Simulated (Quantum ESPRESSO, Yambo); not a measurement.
Planning a run of Yambo 5.3.0 on FeS2 (Marcasite). The input:

```
HF_and_locXC
gw0
dyson
ppa
em1d
rim_cut
RandQpts= 1000000
RandGvec= 1 RL
EXXRLvcs= 82 Ry
VXCRLvcs= 328 Ry
Chimod= "HARTREE"
% BndsRnXp
 1 | 213 |
%
NGsBlkXp= 12 Ry
% LongDrXp
 1 | 1 | 1 |
%
% GbndRnge
 1 | 213 |
%
DysSolver= "n"
ExtendOut
PPAPntXp= 27.21138 eV
% QPkrange
 8 | 8 | 27 | 30 |
 6 | 6 | 27 | 30 |
 1 | 1 | 27 | 30 |
%
```

```sh
OMP_NUM_THREADS=2 mpirun -n 4 yambo -F gw1.in -J gw1 -C gw1 > gw1.log
```

The stored states that it reads are on a 4×2×4 mesh. Symmetry: Pnnm, No. 58, orthorhombic system. The conventional cell has a = 4.445 Å, b = 5.425 Å, c = 3.386 Å, α = 90.00°, β = 90.00°, γ = 90.00°. Fe has 6 S at 2.23 to 2.24 Å nearest. S has 3 Fe at 2.23 to 2.24 Å and 1 S at 2.29 Å nearest. Farther neighbours and most contacts between anions are not listed.

Q: Estimate wall time and host memory on 4 MPI ranks of Arm Neoverse V1, shared host.

It took 4.4 min; on shared hardware allow 2.2 min to 8.8 min. Peak host memory was 3.3 GiB.

The screening grows as filled bands × empty bands × pairs of k points, times the square of the screening basis for the matrix.

[Paths, hosts, dates, memory and timing lines, banners, echoed tables and standing remarks are left out of the program output.]

[Logs are printed without paths, hosts, clocks, repeated set-up lines and the standing remarks that a program may print on its own settings, such as how far it seeks lower states.]

[Runs of the session that timed out or met a known fault of the program may be left out.]

[Hosts, paths, dates, database ids (printed as entryN), source tags and the programs' standing remarks are cut or masked in the printed files.]

[This study's Quantum ESPRESSO runs used version 7.5.]
